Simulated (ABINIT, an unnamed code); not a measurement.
# In2S3 (R-3c): Bethe-Salpeter spectra with ABINIT, part 2 of 3

Aim: the absorption spectrum of In2S3 (R-3c) with electron-hole interaction, and what each part of the kernel does.

ABINIT 10.8.3 and the unnamed code; PBEsol and many-body steps on it, plane waves. Known limits of the many-body steps: not at the basis limit; exchange with frozen shells missing; mesh may overstate the screening; no spin-orbit coupling; coarse k mesh; bindings not settled in the k mesh.

So far. Step 4 (Self-energy, 2×2×2 mesh, 240 bands, screening to 119.7 …): The gap on the mesh goes from 0.61 eV to 1.11 eV, a correction of +0.50 eV. Step 5 (Excitons): The lowest state lies at 1.141 eV, 0.045 eV under the direct gap.

## Step 6: Triplet (no exchange term)

Level of this step: Bethe-Salpeter equation on PBEsol with a scissors shift, plane waves, norm-conserving pseudopotentials (ABINIT).

Contents of run.abi:

```
acell 3*1.0 Angstrom
rprim 
  3.280500000020 1.893997558088 5.856666666700
  -3.280500000020 1.893997558088 5.856666666700
  0.000000000000 -3.787995116177 5.856666666700
ntypat 2
znucl 49 16
natom 10
typat 1 1 1 1 2 2 2 2 2 2
xred 
  0.355000000000 0.355000000000 0.355000000000
  0.145000000000 0.145000000000 0.145000000000
  0.645000000000 0.645000000000 0.645000000000
  0.855000000000 0.855000000000 0.855000000000
  0.560000000000 0.940000000000 0.250000000000
  0.250000000000 0.560000000000 0.940000000000
  0.940000000000 0.250000000000 0.560000000000
  0.440000000000 0.060000000000 0.750000000000
  0.750000000000 0.440000000000 0.060000000000
  0.060000000000 0.750000000000 0.440000000000
pp_dirpath "pseudos"
pseudos "In.upf, S.upf"
ecut 31
ngkpt 2 2 2
nshiftk 1
shiftk 0 0 0
kptopt 1
chksymbreak 0
istwfk *1
occopt 1
irdwfk 1
optdriver 99
bs_calctype 1
mbpt_sciss 0.500 eV
bs_loband 31
nband 48
bs_exchange_term 0
bs_coulomb_term 11
bs_coupling 0
bs_algorithm 1
bs_freq_mesh 0 5 0.05 eV
zcut 0.15 eV
ecuteps 4
ecutwfn 15.5
inclvkb 2
irdscr 1
indata_prefix "in"
outdata_prefix "out"
tmpdata_prefix "tmp"
```

Launch:

```
$ OMP_NUM_THREADS=1 mpirun -n 4 abinit run.abi > log
```

Numbers of over 12 decimals in the logs are rounded to 6 here.

Log:

```text
.Version 10.8.3 of ABINIT. v10.8.2 released Aug 2026.

 Symmetries : space group R-3 c (#167); Bravais hR (rhombohedral)
[... echo of the input left out ...]
== DATASET  1 ==================================================================
-   mpi_nproc: 4, omp_nthreads: 1 (-1 if OMP is not activated)

--- !DatasetInfo
iteration_state: {dtset: 1, }
dimensions: {natom: 10, nkpt: 4, mband: 48, nsppol: 1, nspinor: 1, nspden: 1, mpw: 4320, }
cutoff_energies: {ecut:  15.5, pawecutdg:  -1.0, }
electrons: {nelect:   8.80000000E+01, charge:   0.00000000E+00, occopt:   1.00000000E+00, tsmear:   1.00000000E-02, }

 Exciton: Calculation of dielectric properties by solving the Bethe-Salpeter equation
 in frequency domain and reciprocal space on a transitions basis set.
 Based on a program developed by L. Reining, V. Olevano, F. Sottile,
 S. Albrecht, and G. Onida. Incorporated in ABINIT by M. Giantomassi.

.Using double precision arithmetic ; gwpc =  8

[... cell and pseudopotentials left out ...]
--------------------------------------------------------------------------------

 ==== K-mesh for the wavefunctions ====
 Number of points in the irreducible wedge :     4
[... list of points left out ...]
 Together with 12 symmetry operations and time-reversal symmetry
 yields     8 points in the full Brillouin Zone.

 ==== Q-mesh for the screening function ====
 Number of points in the irreducible wedge :     4
[... list of points left out ...]
 Together with 12 symmetry operations and time-reversal symmetry
 yields     8 points in the full Brillouin Zone.

 vcoul_init : cutoff-mode = AUXILIARY_FUNCTION
 q-points for optical limit:   1
     1)      0.000010    0.000020    0.000030
 setmesh: FFT mesh size selected  =    36x   36x   36
          total number of points  =        46656

[...]
q = (  1.761447  1.761447  1.761447) [r.l.u.]
 Number of electrons calculated from density =   87.6954; Expected =   88.0000
 average of density, n =  0.059519
 r_s =    1.5889
 omega_plasma =   23.5334 [eV]

. Writing resonant excitonic Hamiltonian on file out_BSR; file size=   0.00 [Gb].
 Direct diagonalization of the resonant excitonic Hamiltonian, Matrix size= 448
. Using LAPACK sequential version.
 Excitonic eigenvalues in eV up to n=   32
   1.10646   1.10648   1.20164   1.22139   1.22140   1.38627   1.38630   1.99339
   1.99344   2.69304   2.69348   2.70069   2.70089   2.74674   2.74805   2.74811
   2.76896   2.76905   2.81451   2.81748   2.81786   2.83066   2.83154   2.83159
   2.83737   2.83750   2.83812   2.83838   2.85900   2.91005   2.91006   2.99326

 First excitonic eigenvalue=    1.11 [eV]
 Last  excitonic eigenvalue=    9.67 [eV]

 GW  direct gap       1.19  0.00 [eV]
 EXC direct gap       1.11  0.00 [eV]
 EXC binding energy   0.08  0.00 [eV]

 Excitonic eigenvalues up to the GW energy gap [eV]
  1 (  1.11  0.00)
  2 (  1.11  0.00)

 Macroscopic dielectric function:
 omega [eV] <KS_RPA_nlf>  <GW_RPA_nlf>  <BSE>
   0.0000  33.6722   0.0000  22.5928   0.0000  24.6227   0.0000
   0.0500  33.7725   0.7260  22.6182   0.1621  24.6546   0.2053
   0.1000  34.0771   1.4894  22.6950   0.3273  24.7510   0.4150
[...]
0.4000  41.1680  10.5814  24.3758   1.5905  26.8851   2.0757
   0.4500  43.3240  14.3262  24.9081   1.8980  27.5700   2.5003

 Writing KS-RPA macroscopic dielectric function without local fields to file: out_RPA_NLF_MDF
 Writing GW-RPA macroscopic dielectric function without local fields to file: out_GW_NLF_MDF
 Writing EXC Macroscopic dielectric function to file: out_EXC_MDF

== END DATASET(S) ==============================================================
================================================================================

 -outvars: echo values of variables after computation  --------
           etotal      0.0000000000E+00
            nband          48
             nkpt           4
          spgroup         167
 [... the other variables as echoed above ...]

 Calculation completed.
```

Hardware: 4 MPI ranks of Arm Neoverse V1, shared host.

The lowest triplet lies at 1.106 eV; without spin-orbit coupling triplets are dark, so no spectrum is read.

## Step 7: Beyond Tamm-Dancoff

Changes to run.abi since step 6:

```diff
@@ -36,5 +36,5 @@
 nband 48
-bs_exchange_term 0
+bs_exchange_term 1
 bs_coulomb_term 11
-bs_coupling 0
+bs_coupling 1
 bs_algorithm 1
```

Log:

```text
.Version 10.8.3 of ABINIT. v10.8.2 released Aug 2026.

 Symmetries : space group R-3 c (#167); Bravais hR (rhombohedral)
[... echo of the input left out ...]
== DATASET  1 ==================================================================
-   mpi_nproc: 4, omp_nthreads: 1 (-1 if OMP is not activated)

--- !DatasetInfo
iteration_state: {dtset: 1, }
dimensions: {natom: 10, nkpt: 4, mband: 48, nsppol: 1, nspinor: 1, nspden: 1, mpw: 4320, }
cutoff_energies: {ecut:  15.5, pawecutdg:  -1.0, }
electrons: {nelect:   8.80000000E+01, charge:   0.00000000E+00, occopt:   1.00000000E+00, tsmear:   1.00000000E-02, }

 Exciton: Calculation of dielectric properties by solving the Bethe-Salpeter equation
 in frequency domain and reciprocal space on a transitions basis set.
 Based on a program developed by L. Reining, V. Olevano, F. Sottile,
 S. Albrecht, and G. Onida. Incorporated in ABINIT by M. Giantomassi.

.Using double precision arithmetic ; gwpc =  8

[... cell and pseudopotentials left out ...]
--------------------------------------------------------------------------------

 ==== K-mesh for the wavefunctions ====
 Number of points in the irreducible wedge :     4
[... list of points left out ...]
 Together with 12 symmetry operations and time-reversal symmetry
 yields     8 points in the full Brillouin Zone.

 ==== Q-mesh for the screening function ====
 Number of points in the irreducible wedge :     4
[... list of points left out ...]
 Together with 12 symmetry operations and time-reversal symmetry
 yields     8 points in the full Brillouin Zone.

 vcoul_init : cutoff-mode = AUXILIARY_FUNCTION
 q-points for optical limit:   1
     1)      0.000010    0.000020    0.000030
 setmesh: FFT mesh size selected  =    36x   36x   36
          total number of points  =        46656

[...]
q = (  1.626000  0.000000  0.000000) [r.l.u.]
 q = (  0.000000  1.626000  0.000000) [r.l.u.]
 q = (  0.000000  0.000000  1.626000) [r.l.u.]
 q = (  0.986641 -0.986641 -0.000000) [r.l.u.]
 q = (  0.569637  0.569637 -1.139275) [r.l.u.]
 q = (  1.761447  1.761447  1.761447) [r.l.u.]
 Number of electrons calculated from density =   87.6954; Expected =   88.0000
 average of density, n =  0.059519
 r_s =    1.5889
 omega_plasma =   23.5334 [eV]

. Writing resonant excitonic Hamiltonian on file out_BSR; file size=   0.00 [Gb].
. Writing coupling excitonic Hamiltonian on file out_BSC; file size=   0.00 [Gb].
. Direct diagonalization of the full excitonic Hamiltonian, Matrix size= 896
. Using LAPACK sequential version to solve FHv = ev with H positive definite.
 First excitonic eigenvalue:    1.14 [eV].
 Last  excitonic eigenvalue:    9.73 [eV].

 GW  direct gap       1.19  0.00 [eV]
 EXC direct gap       1.14  0.00 [eV]
 EXC binding energy   0.04  0.00 [eV]

 Excitonic eigenvalues up to the GW energy gap [eV]
449 (  1.14  0.00)
450 (  1.14  0.00)

 Macroscopic dielectric function:
 omega [eV] <KS_RPA_nlf>  <GW_RPA_nlf>  <BSE>
   0.0000  33.6722   0.0000  22.5928   0.0000  23.1170   0.0000
   0.0500  33.7725   0.7260  22.6182   0.1621  23.1452   0.1804
   0.1000  34.0771   1.4894  22.6950   0.3273  23.2302   0.3644
[...]
0.4000  41.1680  10.5814  24.3758   1.5905  25.1034   1.7979
   0.4500  43.3240  14.3262  24.9081   1.8980  25.7008   2.1560

 Writing KS-RPA macroscopic dielectric function without local fields to file: out_RPA_NLF_MDF
 Writing GW-RPA macroscopic dielectric function without local fields to file: out_GW_NLF_MDF
 Writing EXC Macroscopic dielectric function to file: out_EXC_MDF

== END DATASET(S) ==============================================================
================================================================================

 -outvars: echo values of variables after computation  --------
           etotal      0.0000000000E+00
            nband          48
             nkpt           4
          spgroup         167
 [... the other variables as echoed above ...]

 Calculation completed.
```

Numbers from this step:

- direct gap of the transition levels: 1.186 eV
- transitions in the window: 448
- lowest state: 1.14 eV
- binding of the lowest state below the direct gap: 0.04610 eV
- Coulomb term of one mesh cell: 0.08156 eV

The binding is 0.57 times the screened Coulomb term of one mesh cell (0.08 eV), so it is not shown settled.

The lowest state lies at 1.140 eV, 0.046 eV under the direct gap.

Mean over the three Cartesian directions of q; broadening 0.15 eV; transition window only. Limits: finite bands, cutoff and mesh; exchange with frozen shells missing; no spin-orbit coupling; coarse k mesh; exciton not shown settled in the k mesh. ε₂ against photon energy; read off at these points:

```csv
photon energy (eV),BSE,no electron-hole interaction,"Kohn-Sham, no shift"
0.00,0,0,0
0.20,0.810,0.726,3.48
0.40,1.92,1.70,11.0
0.60,3.93,3.40,38.9
0.75,7.16,5.98,62.8
0.80,8.99,7.39,57.3
1.00,27.7,21.0,18.6
1.20,63.4,60.9,8.46
1.25,59.0,63.3,7.82
1.40,26.4,34.5,9.14
1.60,10.3,11.8,15.8
1.80,8.71,7.92,5.90
2.00,17.0,13.8,2.96
2.20,8.08,10.3,2.57
2.40,3.56,4.03,3.35
2.60,2.61,2.67,3.22
2.80,3.23,3.11,4.41
3.00,3.10,3.18,7.00
3.20,4.68,3.95,11.6
3.40,6.58,5.12,14.9
3.45,7.84,5.93,15.4
3.60,11.6,9.28,12.1
3.80,14.6,13.0,13.3
3.90,16.0,14.9,11.6
3.95,14.8,15.4,10.4
4.00,13.0,14.7,9.68
4.20,11.8,12.4,8.96
4.40,8.15,11.6,6.62
4.60,7.18,9.12,4.46
4.80,6.69,9.03,3.51
5.00,3.34,4.93,4.57
```

## Step 8: Dielectric constant by perturbation theory

This step: unnamed code; DFT, PBEsol, linear response to an electric field, plane waves, PAW.

The response to a uniform field gives ε∞, a yardstick for the screening that GW builds on its mesh.

Contents of input.yaml:

```yaml
crystal:
  lattice:
    - [3.2805, 1.8939975581, 5.8566666667]
    - [-3.2805, 1.8939975581, 5.8566666667]
    - [0.0, -3.7879951162, 5.8566666667]
  atoms:
    - { symbol: In, position: [0.355, 0.355, 0.355] }
    - { symbol: In, position: [0.145, 0.145, 0.145] }
    - { symbol: In, position: [0.645, 0.645, 0.645] }
    - { symbol: In, position: [0.855, 0.855, 0.855] }
    - { symbol: S, position: [0.56, 0.94, 0.25] }
    - { symbol: S, position: [0.25, 0.56, 0.94] }
    - { symbol: S, position: [0.94, 0.25, 0.56] }
    - { symbol: S, position: [0.44, 0.06, 0.75] }
    - { symbol: S, position: [0.75, 0.44, 0.06] }
    - { symbol: S, position: [0.06, 0.75, 0.44] }
kpoints:
  mp_grid: { grid: [4, 4, 4] }
hamiltonian:
  xc: pbesol
scf:
  occupations: { method: fixed }
dielectric: {}
```

Launch:

```
$ dft run input.yaml --threads 4 --pin off --max-ram 14745MiB --backend cpu --events-out ev --progress --plain --runs-dir out
```

Log:

```text
Engine: dft, aarch64-unknown-linux-gnu
Pseudopotentials: kind: paw
Pseudopotential: In, paw, valence charge 13, recommended cutoff 420 eV (normal), In.paw
Pseudopotential: S, paw, valence charge 6, recommended cutoff 420 eV (normal), S.paw
Functional definition: PBEsol
  exchange = pbesol_x
  correlation = pbesol_c
Crystal: 10 atoms, lattice volume = 218.334 Å³
[...]
site 6:
[...]
site 7:
[...]
site 8:
[...]
-0.79279   -0.45772   -2.52907
    site 9:
        -2.56231   -0.05082    0.50719
        -0.05082   -2.62099   -0.29283
         0.79279   -0.45772   -2.52907
  Z* charge neutrality: 5.748e-2 e pre-enforcement
  solved inside a basis spanned on kpoints, on 8×8×8 k-points transformed towards the longest dipole: ε∞ is read to err by 6.4e-2, Z* by 3.0e-2 e (field_mesh: kpoints solves on kpoints); Z* is corrected for what the basis lacks
[key lines of the parts left out:]
SCF converged after 9 iterations
Free energy (F): -27416.568471 eV
Fermi energy:    6.978745 eV
```

Wall time 2.1 min (4 threads); peak memory 1.7 GiB.

The field response gives a mean ε∞ of 9.58, which the model screening below takes as its input.

## Step 9: Model screening

This step: ABINIT 10.8.3; Bethe-Salpeter equation on PBEsol with a scissors shift, plane waves, norm-conserving pseudopotentials.

Changes to run.abi since step 7:

```diff
@@ -34,9 +34,9 @@
 mbpt_sciss 0.500 eV
-bs_loband 31
-nband 48
+bs_loband 28
+nband 52
 bs_exchange_term 1
-bs_coulomb_term 11
-bs_coupling 1
-bs_algorithm 1
-bs_freq_mesh 0 5 0.05 eV
+bs_coulomb_term 21
+bs_coupling 0
+bs_algorithm 2
+bs_freq_mesh 0 7 0.05 eV
 zcut 0.15 eV
@@ -45,3 +45,6 @@
 inclvkb 2
-irdscr 1
+mdf_epsinf 9.58
+irdden 1
+bs_haydock_niter 300
+bs_haydock_tol -0.02 0
 indata_prefix "in"
```

Launch:

```
$ OMP_NUM_THREADS=1 mpirun -n 4 abinit run.abi > log
```

Log:

```text
.Version 10.8.3 of ABINIT. v10.8.2 released Aug 2026.

 Symmetries : space group R-3 c (#167); Bravais hR (rhombohedral)
[... echo of the input left out ...]
== DATASET  1 ==================================================================
-   mpi_nproc: 4, omp_nthreads: 1 (-1 if OMP is not activated)

--- !DatasetInfo
iteration_state: {dtset: 1, }
dimensions: {natom: 10, nkpt: 4, mband: 52, nsppol: 1, nspinor: 1, nspden: 1, mpw: 4320, }
cutoff_energies: {ecut:  15.5, pawecutdg:  -1.0, }
[...]
0.0500  35.3738   0.7267  24.0939   0.1627  29.6986   0.3449
   0.1000  35.6788   1.4909  24.1709   0.3284  29.8555   0.7003
[...]
0.4000  42.7768  10.5872  25.8573   1.5950  33.4500   3.8926
   0.4500  44.9349  14.3327  26.3912   1.9030  34.6460   4.8565

== END DATASET(S) ==============================================================
================================================================================

 -outvars: echo values of variables after computation  --------
           etotal      0.0000000000E+00
            nband          52
             nkpt           4
          spgroup         167
 [... the other variables as echoed above ...]

 Calculation completed.
```

This step gave:

```yaml
direct_gap_of_the_transition_levels: 1.186 eV
transitions_in_the_window: 1088
coulomb_term_of_one_mesh_cell: 0.3546 eV
```

Mean over the three Cartesian directions of q; broadening 0.15 eV; transition window only. Limits: finite bands, cutoff and mesh; exchange with frozen shells missing; no spin-orbit coupling; coarse k mesh; exciton not shown settled in the k mesh. The ε₂ by photon energy; read off at these points:

```csv
photon energy (eV),BSE,no electron-hole interaction,"Kohn-Sham, no shift"
0.00,0,0,0
0.20,1.58,0.728,3.48
0.40,4.11,1.7,11.0
0.60,10.4,3.40,38.9
0.75,24.7,5.99,62.8
0.80,34.2,7.40,57.3
0.95,64.7,15.6,25.0
1.00,63.5,21.0,18.6
1.20,22.7,60.9,8.48
1.25,17.3,63.3,7.84
1.40,9.65,34.6,9.17
1.60,9.42,11.8,15.8
1.80,17.6,7.95,5.93
2.00,7.12,13.8,3.00
2.20,3.40,10.3,2.62
2.40,2.73,4.07,3.41
2.60,3.50,2.71,3.28
2.80,3.28,3.16,4.48
3.00,5.11,3.24,7.09
3.20,7.60,4.02,11.7
3.40,13.0,5.20,15.0
3.45,13.8,6.02,15.5
3.60,16.2,9.38,12.2
3.65,17.0,10.6,12.0
3.80,13.2,13.2,13.5
3.95,13.2,15.6,10.7
4.00,13.2,14.9,9.97
4.20,9.07,12.5,9.38
4.40,8.40,11.9,7.37
4.60,7.56,9.47,6.30
4.80,4.98,9.58,6.33
5.00,5.50,6.04,7.38
5.20,7.02,6.70,9.12
5.40,8.59,6.43,13.9
5.60,12.1,8.04,12.0
5.65,12.3,8.50,11.7
5.80,11.3,11.3,10.2
6.00,9.02,13.1,8.86
6.20,7.54,11.3,7.01
6.40,6.09,9.42,5.83
6.60,5.09,8.12,5.14
6.80,4.68,6.18,4.59
```

(Continued in part 3 of 3.)

[Paths, hosts, dates, memory and timing lines, banners, echoed tables and standing remarks are left out of the program output.]

[Logs are printed without paths, hosts, clocks, repeated set-up lines and the standing remarks that a program may print on its own settings, such as how far it seeks lower states.]

[Runs of the session that timed out or met a known fault of the program may be left out.]

[Hosts, paths, dates, database ids (printed as entryN), source tags and the programs' standing remarks are cut or masked in the printed files.]

[G0W0 gaps are taken among the corrected bands and points alone; a level outside them can change the order at an edge.]

[Where the unnamed code stands beside ABINIT at settings called matched, ABINIT's density can come from a denser mesh and the files from another edition; pairs whose starting gaps differed by over 0.03 eV were left out, so agreement reads better than it is.]
